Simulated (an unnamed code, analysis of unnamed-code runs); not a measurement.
## monolayer MgI2 with I_Mg

Question: what does I_Mg cost in monolayer MgI2, which spin state does it take, and where do its states lie against the vacuum level? Model: a cell of 27 host atoms with 1 Mg taken out and 1 I put in, with vacuum above and below.

Calculated with the unnamed code; plane-wave PAW DFT, PBEsol; supercells relaxed in a periodic cell with vacuum, the primitive cell and the final single points with the Coulomb interaction cut along the normal.

The database entry behind the starting cell has ideal inner coordinates that were not refined, so it need not match the best structure at ambient conditions.

### 1. The starting structure

The cell holds 27 atoms: 8 Mg and 19 I. Cell: a = 12.388 Å, b = 12.388 Å, c = 34.000 Å, α = 90.0°, β = 90.0°, γ = 120.0°. It derives from MgI2 (MgI2 monolayer (from P-3m1)), repeated 3×3×1. Vacuum lies along c. Nearest the centre at fractional (0.444, 0.556, 0.500): I13 at 0.00 Å, I17 at 2.91 Å, I18 at 2.91 Å, I6 at 2.91 Å, I26 at 2.91 Å, I14 at 2.91 Å, I15 at 2.91 Å, Mg16 at 4.13 Å.

Structure file:

```xyz
27
Lattice="12.3880 0.0000 0.0000 -6.1940 10.7283 0.0000 0.0000 0.0000 34.0000" Properties=species:S:1:pos:R:3
Mg    0.0000    2.3841   17.0000
I     0.0000    0.0000   18.6681
I     2.0647    1.1920   15.3319
Mg   -2.0647    5.9602   17.0000
I    -2.0647    3.5761   18.6681
I     0.0000    4.7681   15.3319
Mg   -4.1293    9.5363   17.0000
I    -4.1293    7.1522   18.6681
I    -2.0647    8.3442   15.3319
Mg    4.1293    2.3841   17.0000
I     4.1293    0.0000   18.6681
I     6.1940    1.1920   15.3319
I     2.0647    5.9602   17.0000
I     2.0647    3.5761   18.6681
I     4.1293    4.7681   15.3319
Mg    0.0000    9.5363   17.0000
I     0.0000    7.1522   18.6681
I     2.0647    8.3442   15.3319
Mg    8.2586    2.3841   17.0000
I     8.2586    0.0000   18.6681
I    10.3233    1.1920   15.3319
Mg    6.1940    5.9602   17.0000
I     6.1940    3.5761   18.6681
I     8.2586    4.7681   15.3319
Mg    4.1293    9.5363   17.0000
I     4.1293    7.1522   18.6681
I     6.1940    8.3442   15.3319
```

The cell's shortest repeat is 12.4 Å.

### 2. The perfect sheet

One layer is cut from the bulk crystal and relaxed, atoms and in-plane cell, with the Coulomb interaction cut along the normal so that the layer doesn't feel its images.

Contents of cell/input.yaml:

```yaml
crystal:
  lattice:
    - [4.14, 0.0, 0.0]
    - [-2.07, 3.585345, 0.0]
    - [0.0, 0.0, 27.44]
  atoms:
    - { symbol: Mg, position: [0.3333333, 0.6666667, 0.5] }
    - { symbol: I, position: [0.0, 0.0, 0.5626822] }
    - { symbol: I, position: [0.6666667, 0.3333333, 0.4373178] }
  periodic: [true, true, false]
basis:
  ecutwfc: 420
  xc_grid: 2
hamiltonian:
  xc: pbesol
  pseudopotentials: { kind: paw, paw: { folder: soft_1 }, xc_functional: pbe }
kpoints:
  mp_grid: { grid: [9, 9, 1] }
scf:
  occupations: { method: fermi_dirac, width: 0.02 }
  max_iter: 80
relax:
  f_tol: 0.005
  max_steps: 60
  cell: {}
output:
  forces: true
checkpoint:
  write: "../cell.run"
  compress: false
  write_wavefunctions: false
  write_every: 100000
```

On the command line:

```console
dft run input.yaml --threads 32 --pin off --max-ram 84787MiB --backend cuda --events-out ev --progress --plain --runs-dir out --max-vram 78GiB
```

Numbers of over 12 decimals in the logs are rounded to 6 here.

The program printed:

```text
Warning: crystal.periodic: the lattice vector that does not repeat stood 0.000° off the slab's normal, 27.440 Å along it as the deck builds it. The run solves the slab on a vector along the normal, 30 [...]
crystal.periodic: the lattice vector that does not repeat stood 0.000° off the slab's normal, 27.440 Å along it as the deck builds it. The run solves the slab on a vector along the normal, 30.680 Å lo [...]
Engine: dft, aarch64-unknown-linux-gnu
[...]
Pseudopotential: Mg, paw, valence charge 10, recommended cutoff 420 eV (normal), soft_1/Mg.paw
Pseudopotential: I, paw, valence charge 17, recommended cutoff 420 eV (normal), soft_1/I.paw
Functional definition: PBEsol
[...]
Crystal: 3 atoms, lattice volume = 455.393 Å³
Basis set: ecut = 420 eV, 8779 PW (Γ), exchange–correlation on 60×60×432 points (8 copies of the dense FFT grid, shifted against one another)
Bands: 27, of which v1, the nominal top of the filled ones, is band 22 counted from 1 (21 counted from 0)
[...]
Space group: P-3m1 (ITA 164), of the structure as read, at distance tolerance 7.7e-5 Å
k-points: 12 of 81
[...]
basis re-selected at this cell: Δ(F+E_penalty+E_count) = +4.840e-5 eV, ΔP = +0.000 N/m vs the last step (what re-selecting the basis moved, of the pressure what is left beyond the Pulay correction tha [...]
SCF converged after 5 iterations
Free energy (F): -16779.998653 eV
[...]
Fermi energy:    -4.558226 eV
--- Per-component energies (eV) ---
[...]
--- Forces (eV/Å), atoms counted from 1 ---
[...]
--- 2D stress c σ (N/m, compression-positive) ---
[...]
P = ½ c Tr σ = -0.0064 N/m
--- Band table (eV; the first three rows and the last of 12) ---
[...]
--- Relaxed structure (5 steps of the walk, 5 accepted, 1 SCFs on fresh bases) ---
[...]
```

Elapsed: 3.4 s, on 1 × NVIDIA GB200 with 32 threads of Arm Neoverse V2, shared host; peak memory 1.2 GiB; 14 s of CPU time.

The in-plane vectors went from 4.140 and 4.140 Å, as in the bulk, to 4.129 and 4.129 Å; the layer is 3.34 Å thick between its outer atoms.

### 3. Does the sheet stay flat and symmetric?

The defect-free supercell is relaxed from atoms displaced by 0.08 Å at random. A buckling or a charge-density wave of the sheet itself would otherwise be counted to the defect.

Contents of pristine.relax/input.yaml:

```yaml
crystal:
  lattice:
    - [12.3879538223, 0.0, 0.0]
    - [-6.1939769111, 10.728282711, 0.0]
    - [0.0, 0.0, 15.0]
  atoms:
    - { symbol: Mg, position: [0.1111111111, 0.2222222222, 0.5] }
    - { symbol: I, position: [0.0, 0.0, 0.6112052112] }
    - { symbol: I, position: [0.2222222222, 0.1111111111, 0.3887947888] }
    - { symbol: Mg, position: [0.1111111111, 0.5555555556, 0.5] }
[... 17 atom lines left out ...]
    - { symbol: Mg, position: [0.7777777778, 0.5555555556, 0.5] }
    - { symbol: I, position: [0.6666666667, 0.3333333333, 0.6112052112] }
    - { symbol: I, position: [0.8888888889, 0.4444444444, 0.3887947888] }
    - { symbol: Mg, position: [0.7777777778, 0.8888888889, 0.5] }
    - { symbol: I, position: [0.6666666667, 0.6666666667, 0.6112052112] }
    - { symbol: I, position: [0.8888888889, 0.7777777778, 0.3887947888] }
basis:
  ecutwfc: 420
  xc_grid: 2
hamiltonian:
  xc: pbesol
  pseudopotentials: { kind: paw, paw: { folder: soft_1 }, xc_functional: pbe }
kpoints:
  mp_grid: { grid: [2, 2, 1] }
scf:
  occupations: { method: fermi_dirac, width: 0.01 }
  max_iter: 80
output:
  forces: true
relax:
  f_tol: 0.015
  max_steps: 100
  random_displacement: { amplitude: 0.08, seed: 4118 }
```

The program printed:

```text
[...]
Crystal: 27 atoms, lattice volume = 1993.522 Å³
Basis set: ecut = 420 eV, 38985 PW (Γ), exchange–correlation on 180×180×216 points (8 copies of the dense FFT grid, shifted against one another)
Bands: 238, of which v1, the nominal top of the filled ones, is band 198 counted from 1 (197 counted from 0)
[...]
k-points: 4
[...]
SCF iter   1: F=—  HF=-151021.026554 eV  |F-HF|=—  |Δ(HF+E_count)|=         —  Δρ=1.11e-2  dr2=4.78e0  ethr=1.23e-3  ⟨swp⟩=9.2  Hψ=5609  notcnv=0  defer=3
[...]
SCF iter   2: F=—  HF=-151019.975490 eV  |F-HF|=—  |Δ(HF+E_count)|=   1.04e-4  Δρ=1.92e-6  dr2=5.50e-8  ethr=2.53e-11  ⟨swp⟩=3.0  Hψ=3148  notcnv=0
SCF iter   3: F=-151019.975490 eV  HF=-151019.975490 eV  |F-HF|=1.76e-8  |Δ(HF+E_count)|=   6.35e-8  Δρ=8.69e-7  dr2=1.36e-8  ethr=1.39e-11  ⟨swp⟩=2.0  Hψ=2737  notcnv=0
SCF 4 converged in 3 iterations: F = -151019.975490 eV  dr2 = 1.36e-8
relax step   4: F+E_penalty+E_count = -151019.97549010 eV  Δ(F+E_penalty+E_count) = -1.590e-7 eV  max|allowed force component| = 9.724e-3 eV/Å  Δτ_max = 0.0000 Å  (3 SCF iters, accepted)
SCF converged after 3 iterations
Free energy (F): -151019.975490 eV
[...]
Fermi energy:    0.600108 eV
[...]
--- Forces (eV/Å), atoms counted from 1 ---
[...]
--- Relaxed structure (4 steps of the walk, 4 accepted, 0 SCFs on fresh bases) ---
[...]
```

Elapsed: 2.7 s, on 1 × NVIDIA GB200 with 32 threads; peak memory 1.3 GiB; 12 s of CPU time.

A first try of the k-points missed the dense mesh's energy by 50 meV an atom, so the mesh was refined. At a 2×2×1 Γ-centred mesh the symmetric supercell lies within 1 meV an atom of the primitive cell's dense mesh.

It returns to the energy of the symmetric cell, so the symmetric sheet is kept as the host.

### 4. Band edges against the vacuum level

With the interaction cut along the normal, the potential far from the sheet is the zero of energy, so band edges and defect states of different cells share one scale, as long as a cell has no dipole along the normal.

Contents of host/input.yaml:

```yaml
crystal:
  lattice:
    - [4.1293179408, 0.0, 0.0]
    - [-2.0646589704, 3.576094237, 0.0]
    - [0.0, 0.0, 34.0]
  atoms:
    - { symbol: Mg, position: [0.3333333333, 0.6666666667, 0.5] }
    - { symbol: I, position: [0.0, 0.0, 0.5490611226] }
    - { symbol: I, position: [0.6666666667, 0.3333333333, 0.4509388774] }
  periodic: [true, true, false]
basis:
  ecutwfc: 420
  xc_grid: 2
hamiltonian:
  xc: pbesol
  pseudopotentials: { kind: paw, paw: { folder: soft_1 }, xc_functional: pbe }
kpoints:
  mp_grid: { grid: [6, 6, 1] }
  band_path: { path: [VBM, CBM], npoints: 1 }
scf:
  occupations: { method: fixed }
  max_iter: 80
output:
  forces: true
  eigenvalues: true
  write_potential: true
  volumetric_format: npy
```

The program printed:

```text
[...]
Crystal: 3 atoms, lattice volume = 502.072 Å³
Basis set: ecut = 420 eV, 9701 PW (Γ), exchange–correlation on 60×60×480 points (8 copies of the dense FFT grid, shifted against one another)
Bands: 27, of which v1, the nominal top of the filled ones, is band 22 counted from 1 (21 counted from 0)
[...]
k-points: 7 of 36
[...]
SCF iter   2: F=—  HF=-16780.009651 eV  |F-HF|=—  |Δ(HF+E_count)|=   1.38e-1  Δρ=3.36e-3  dr2=6.69e-2  ethr=1.17e-3  ⟨swp⟩=3.6  Hψ=292  notcnv=0  defer=20
[...]
SCF iter   6: F=—  HF=-16779.997359 eV  |F-HF|=—  |Δ(HF+E_count)|=   1.56e-4  Δρ=1.69e-5  dr2=2.12e-6  ethr=7.28e-8  ⟨swp⟩=3.7  Hψ=374  notcnv=0  defer=20
SCF iter   7: F=-16779.997359 eV  HF=-16779.997359 eV  |F-HF|=3.04e-8  |Δ(HF+E_count)|=   2.38e-7  Δρ=2.54e-6  dr2=2.02e-8  ethr=2.27e-10  ⟨swp⟩=38.9  Hψ=2789  notcnv=0
SCF 1 converged in 7 iterations: F = -16779.997359 eV  dr2 = 2.02e-8
[...]
SCF converged after 7 iterations
Free energy (F): -16779.997359 eV
[...]
Fermi energy:    -6.387259 eV
[...]
--- Forces (eV/Å), atoms counted from 1 ---
[...]
--- Band table (eV; the first three rows and the last of 7) ---
[...]
```

Elapsed: 2 s, on 1 × NVIDIA GB200 with 32 threads; peak memory 1.4 GiB; 7.7 s of CPU time.

The column dr2 measures how far the density is from self-consistency, as an energy; F and HF (Harris–Foulkes) agree once it is small.

No search for the edges ended, so they are those of this mesh alone, and the true gap can be smaller. The valence top lies 6.39 eV and the conduction bottom 2.77 eV below the vacuum level: a gap of 3.62 eV.

[end of part 1 of 2]

[Logs are printed without paths, hosts, clocks, repeated set-up lines and the standing remarks that a program may print on its own settings, such as how far it seeks lower states.]

[Hosts, paths, dates, database ids (printed as entryN), source tags and the programs' standing remarks are cut or masked in the printed files.]

[Maps of the electrostatic potential energy from the unnamed code leave out the sawtooth potential of an applied field or a dipole correction, so their vacuum need not be flat.]
